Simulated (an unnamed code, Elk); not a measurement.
# SnSe (model structure): second-harmonic generation and kin

How strongly does SnSe (model structure) double the frequency of light? The cell was made here by substitution or stacking, whether or not such a phase is known. The cell is first relaxed with the unnamed code.

Program: Elk 11.2.3 (patched build). Level of theory: DFT, PBE, all-electron APW+lo, Dirac cores, scalar-relativistic bands, independent-particle optical response without local fields. Results are calculated unless marked as measured.

## Step 1: The structure

The cell holds 4 atoms: 2 Sn and 2 Se. Cell: a = 4.692 Å, b = 4.092 Å, c = 29.764 Å, α = 90.0°, β = 90.0°, γ = 90.0°. All Ge replaced by Sn in a single layer of GeSe. Vacuum lies along c. The height across the vacuum is the one that the program set for its solve, not the one typed.

## Step 2: Relaxation

Spectra hang on bond lengths, so the cell is first brought to its minimum.

This step: DFT, PBE, plane-wave PAW, default files, scalar-relativistic, relaxation (unnamed code).

The input, input.yaml:

```yaml
crystal:
  lattice:
    - [4.692075, 0.0, 0.0]
    - [0.0, 4.092175, 0.0]
    - [0.0, 0.0, 18.78382]
  atoms:
    - { symbol: Sn, position: [0.891, 0.0, 0.57938127] }
    - { symbol: Sn, position: [0.391, 0.5, 0.42061873] }
    - { symbol: Se, position: [0.0, 0.0, 0.43723341] }
    - { symbol: Se, position: [0.5, 0.5, 0.56276659] }
  periodic: [true, true, false]
kpoints:
  mp_grid: { grid: [5, 6, 1] }
scf:
  occupations: { method: fermi_dirac, width: 0.05 }
hamiltonian:
  xc: pbe
output:
  forces: true
  stress: true
relax:
  f_tol: 0.02
  max_steps: 50
  cell: {}
```

Started as:

```
dft run input.yaml --threads 2 --pin off --max-ram 5120MiB --backend cpu --events-out ev --progress --plain --runs-dir out
```

Numbers of over 12 decimals in the logs are rounded to 6 here.

The program printed:

```text
[...]
F+E_penalty+E_count = -22988.15458763 eV   max|allowed force component| = 1.958e-3 eV/Å   (the final SCF, on the basis selected at the relaxed cell)
  cell:  # Å, volume = 563.5847 Å³
    - [4.414622, 0.0, 0.0]
    - [0.0, 4.289133, 0.0]
    - [0.0, 0.0, 29.764334]
  atoms:
    - { symbol: Sn, position: [0.916634, 0, 0.361833] }
    - { symbol: Sn, position: [0.416634, 0.500000, 0.269252] }
    - { symbol: Se, position: [-0.025634, 0, 0.270605] }
    - { symbol: Se, position: [0.474366, 0.500000, 0.360480] }
[key lines of the parts left out:]
SCF converged after 7 iterations
Free energy (F): -22988.154588 eV
Fermi energy:    -3.871337 eV
P = ½ c Tr σ = -0.0009 N/m
```

Run time: 44 s. Hardware: 2 threads of Intel Xeon 6975P-C (Granite Rapids), shared host; peak memory 0.81 GiB.

With the open boundary the program solves in a cell lengthened to 29.8 Å along the normal; volumes below are of that cell.

Relaxation path:

```tsv
step	energy less that of the first step (eV)	largest force component (eV/Å)	volume (Å³)
1	0.0000	0.2218	571.50
2	-0.0290	0.1982	578.11
3	-0.0016	0.2064	582.04
4	-0.0441	0.0317	578.17
5	-0.0581	0.0420	571.18
6	-0.0646	0.0429	560.09
7	-0.0661	0.0080	564.17
8	-0.0663	0.0020	563.58
9*	-0.0662	0.0020	563.58
```

Relaxation steps marked * repeat the geometry before them on a plane-wave basis chosen anew for their cell, so energy and pressure can jump there. Relaxation step 3 was tried and not accepted.

Forces are held to the 4 operations that the run works with; a distortion that breaks them can't arise in this run.

```tsv
cell as run	before	after	change
a (Å)	4.692	4.415	-5.9 %
b (Å)	4.092	4.289	+4.8 %
```

The atoms that moved most (Å, along periodic axes as changes of fractional coordinates times the final cell, across vacuum about the mean position):

```tsv
atom	dx	dy	dz	length
Se3	-0.113	0.000	-0.159	0.195
Se4	-0.113	0.000	0.159	0.195
Sn2	0.113	0.000	0.113	0.160
Sn1	0.113	0.000	-0.113	0.160
```

The relaxation ends with a largest force component of 0.0020 eV/Å.

## Step 3: Ground state

First the ground state: is it a metal or has it a gap?

This step: DFT, PBE, all-electron APW+lo, Dirac cores, scalar-relativistic bands, ground state (Elk 11.2.3 (patched build)).

The cell differs from the one that the last finished run ended in (c 29.764 → 18.784 Å).

The input, elk.in:

```
tasks
  0
  120

xctype
  20

nempty
  12

lorbcnd
  .true.

rgkmax
  7.0

swidth
  0.0018375

maxscl
  100

epsengy
  1e-05

sppath
  './'

avec
  8.342425994435 0.000000000000 0.000000000000
  0.000000000000 8.105286446635 0.000000000000
  0.000000000000 0.000000000000 35.496275374268

atoms
  2
  'Sn.in'
  2
  0.916633929700 0.000000000000 0.573350775700   0.000 0.000 0.000
  0.416633929700 0.500000000000 0.426649224300   0.000 0.000 0.000
  'Se.in'
  2
  0.974366070300 1.000000000000 0.428793361400   0.000 0.000 0.000
  0.474366070300 0.500000000000 0.571206638600   0.000 0.000 0.000

ngridk
  7 8 1

vkloff
  0.5000 0.5000 0.0000
```

Started as:

```
OMP_NUM_THREADS=2 elk
```

The program printed:

```text
┌─────────────────────────┐
│ Elk code version 11.2.3 │
└─────────────────────────┘

All units are atomic (Hartree, Bohr, etc.)

┌─────────────────────────────────────────────────┐
│ Ground-state run starting from atomic densities │
└─────────────────────────────────────────────────┘

Lattice vectors :
   8.342425994       0.000000000       0.000000000
   0.000000000       8.105286447       0.000000000
   0.000000000       0.000000000       35.49627537

Reciprocal lattice vectors :
  0.7531604489       0.000000000       0.000000000
[...]
valence                     :    72.00000000
 interstitial                :    7.167692201
 muffin-tins (core leakage)
  species : 1 (Sn)
[...]
species : 2 (Se)
   atom 1                    :    32.45150135     (  0.5790395526E-04)
   atom 2                    :    32.45150135     (  0.5790395526E-04)
 total in muffin-tins        :    160.8323078
 total calculated charge     :    168.0002199
 total charge                :    168.0000000
 error                       :   0.2198804710E-03

┌──────────────────────────────┐
│ Self-consistent loop stopped │
└──────────────────────────────┘

Wrote STATE.OUT
[key lines of the parts left out:]
total energy                :     -17218.685107638
```

This step gave:

- total energy: -17219 Ha
- Fermi energy: -1.040 eV
- DOS at the Fermi level: 3.85e-6 states/eV/cell
- gap on the k-mesh: 1.471 eV
- direct gap on the mesh: 1.526 eV

There is a gap, 1.47 eV on this mesh (points off the mesh can give less).

## Step 4: Independent particles

With the density converged, the vertical transitions are summed over the zone.

This step: DFT, PBE, all-electron APW+lo, Dirac cores, scalar-relativistic bands, independent-particle optical response without local fields (Elk 11.2.3 (patched build)).

elk.in, as its differences from that of step 3:

```diff
@@ -1,4 +1,7 @@
 tasks
-  0
-  120
+  121
+
+optcomp
+  1 1
+  3 3
 
@@ -17,9 +20,7 @@
 swidth
-  0.0018375
+  0.0036749
 
-maxscl
-  100
-
-epsengy
-  1e-05
+wplot
+  400 100 0
+  0.0 0.91873
```

Started as:

```
OMP_NUM_THREADS=2 elk
```

The program printed:

```text
┌─────────────────────────────────┐
│ Elk code version 11.2.3 started │
└─────────────────────────────────┘

Info(readinput): the functional depends on the density's gradient
 muffin-tin radial points multiplied by    2.00000
 (not where nrmtscf is given)

┌────────────────────┐
│ Current task : 121 │
└────────────────────┘

Info(findsymcrys): atomic basis shift (lattice) :
  0.8336607030E-01   0.000000000      0.4266492243
See GEOMETRY.OUT for new atomic positions

Info(dielectric):
 dielectric tensor written to EPSILON_ij.OUT
 optical conductivity written to SIGMA_ij.OUT
 for components
  i = 1, j = 1
  i = 3, j = 3

┌──────────────────┐
│ Elk code stopped │
└──────────────────┘
```

Read-outs, printed or worked out from the files:

| Quantity | Value |
| --- | --- |
| static polarisability along x | 10.44 Å |

The absorbance of the free sheet, E ∥ x has structure finer than the step of the table below, so its rows give means over 0.5 eV, whole bins alone (the curve runs from 0 to 15.4 eV). Peaks (eV: height): 1.56: 14.8, 2.00: 29.5, 3.19: 21.6, 4.19: 11.6, 6.50: 10.4, 7.69: 10.1.

Sum at mesh points, not converged in k; values under the direct gap are tails of Lorentzian lines. Absorbance of the free sheet, E ∥ x against photon energy; means over each step:

```tsv
photon energy (eV)	absorbance of the free sheet, E ∥ x (%)
0.5	0.100
1.0	0.777
1.5	9.09
2.0	18.8
2.5	13.1
3.0	18.7
3.5	11.9
4.0	9.23
4.5	6.66
5.0	6.33
5.5	5.98
6.0	5.08
6.5	8.02
7.0	5.73
7.5	8.66
8.0	8.59
8.5	7.19
9.0	6.22
9.5	4.74
10.0	4.44
10.5	4.02
11.0	3.97
11.5	3.38
12.0	2.87
12.5	2.44
13.0	2.27
13.5	2.18
14.0	2.06
14.5	1.85
15.0	2.00
```

## Step 5: Second-harmonic generation with scissors of 1.5 eV

The second-order response, which needs sums over three bands.

This step: DFT, PBE, all-electron APW+lo, Dirac cores, scalar-relativistic bands, independent-particle second-harmonic generation (Elk 11.2.3 (patched build)).

elk.in, as its differences from that of step 4:

```diff
@@ -1,7 +1,9 @@
 tasks
-  121
+  125
 
 optcomp
-  1 1
-  3 3
+  1 1 1
+  1 2 2
+  1 3 3
+  2 1 2
 
@@ -23,4 +25,7 @@
 wplot
-  400 100 0
-  0.0 0.91873
+  240 100 0
+  0.0 0.2205
+
+scissor
+  0.055124
```

Started as:

```
OMP_NUM_THREADS=2 elk
```

The program printed:

```text
┌─────────────────────────────────┐
│ Elk code version 11.2.3 started │
└─────────────────────────────────┘

Info(readinput): the functional depends on the density's gradient
 muffin-tin radial points multiplied by    2.00000
 (not where nrmtscf is given)

Info(elk): several copies of Elk may be running in this path
(this could be intentional, or result from a previous crash,
 or arise from an incorrect MPI compilation)

┌────────────────────┐
│ Current task : 125 │
└────────────────────┘

Info(findsymcrys): atomic basis shift (lattice) :
  0.8336607030E-01   0.000000000      0.4266492243
See GEOMETRY.OUT for new atomic positions

Info(nonlinopt):
 Following the convention in Phys. Rev. B 48, 11705 (1993) and
 Phys. Rev. B 53, 10751 (1996), the second-order response
 functions χ_II(-2ω;ω,ω), η_II(-2ω;ω,ω) and i/2ω σ_II(-2ω;ω,ω)
 were written to the files CHI_II_2WWW_abc.OUT,
 ETA_II_2WWW_abc.OUT and SIGMA_II_2WWW_abc.OUT, respectively

 The total second-order response function χ(-2ω;ω,ω) was
 written to the file CHI_2WWW_abc.OUT

 This was done for Cartesian components :
  a = 1, b = 1, c = 1
  a = 1, b = 2, c = 2
  a = 1, b = 3, c = 3
  a = 2, b = 1, c = 2

┌──────────────────┐
│ Elk code stopped │
└──────────────────┘
```

Numbers from this step:

```
largest chi(2) component at low energy : 126.4 nm pm/V
largest chi(2) at a resonance          : 1937 nm pm/V
```

Sum at mesh points, not converged in k. Table of |χ(2)(−2ω;ω,ω)| by pump photon energy; values in nm pm/V:

```tsv
pump photon energy (eV)	xxx	xyy	xzz	yxy
0.25	16.1	129	13.1	126
0.50	16.3	140	13.8	144
0.75	16.2	162	15.1	184
1.00	14.2	208	17.5	276
1.25	17.3	330	22.0	559
1.50	220	703	33.3	1874
1.75	153	411	53.4	1164
2.00	290	227	33.3	1182
2.25	317	348	36.0	1085
2.50	193	345	34.1	601
2.75	272	377	10.6	441
3.00	298	585	16.3	450
3.25	169	154	11.8	84.1
3.50	48.7	154	21.1	103
3.75	13.2	50.4	12.8	92.1
4.00	74.0	48.7	18.3	125
4.25	155	75.9	22.5	160
4.50	204	172	21.4	205
4.75	247	116	18.5	272
5.00	39.4	83.4	23.4	24.9
5.25	45.8	69.9	12.8	44.7
5.50	25.0	12.6	12.9	24.0
5.75	31.6	41.9	13.4	18.0
```

## Step 6: What came out

| Item | Value |
| --- | --- |
| static polarisability along x | 10.4 Å |
| largest chi(2) component at low energy (second-harmonic generation with scissors of 1.5 eV, xyy) | 126 nm pm/V |

The largest component at low energy is 126 nm pm/V with a scissors shift of 1.5 eV; the highest resonance of the components run reaches 1937 nm pm/V on the program's fine grid, a height that hangs on mesh and broadening. Excitons and phonon-assisted transitions are missing, and so are local fields; PBE gaps are as a rule too small, which pulls the onset down and the polarisability up. Spin-orbit coupling is left out although heavy atoms are present. The curves end at 15 eV, about where the summed bands run out. In the base run the cell is 18.8 Å high, and the in-plane polarisability is (ε − 1) times that height over 4π; a run in another cell uses its own height. In the base run the sum runs over mesh points 0.20 Å⁻¹ apart with no interpolation, so peaks are partly noise of the mesh and static values carry its error. The mesh is shifted off Γ, so gaps read from it can miss the band edges. These are independent-particle sums without local fields or excitons; the scissors shift is typed, and χ(2) falls as the gap grows. The scripts print values over the cell's volume; the tables give them times the cell height, 1.88 nm. Second-order sums converge slowly in k, and this mesh is coarse, so single components can be off by a large factor. Besides steps told in other documents, this task had 4 steps that ran out of time; those not told in a step above aren't shown.

[Machine, clock and banner lines and Python warnings are left out of the logs.]

[Logs are printed without paths, hosts, clocks, repeated set-up lines and the standing remarks that a program may print on its own settings, such as how far it seeks lower states.]

[Hosts, paths, dates, database ids (printed as entryN), source tags and the programs' standing remarks are cut or masked in the printed files.]
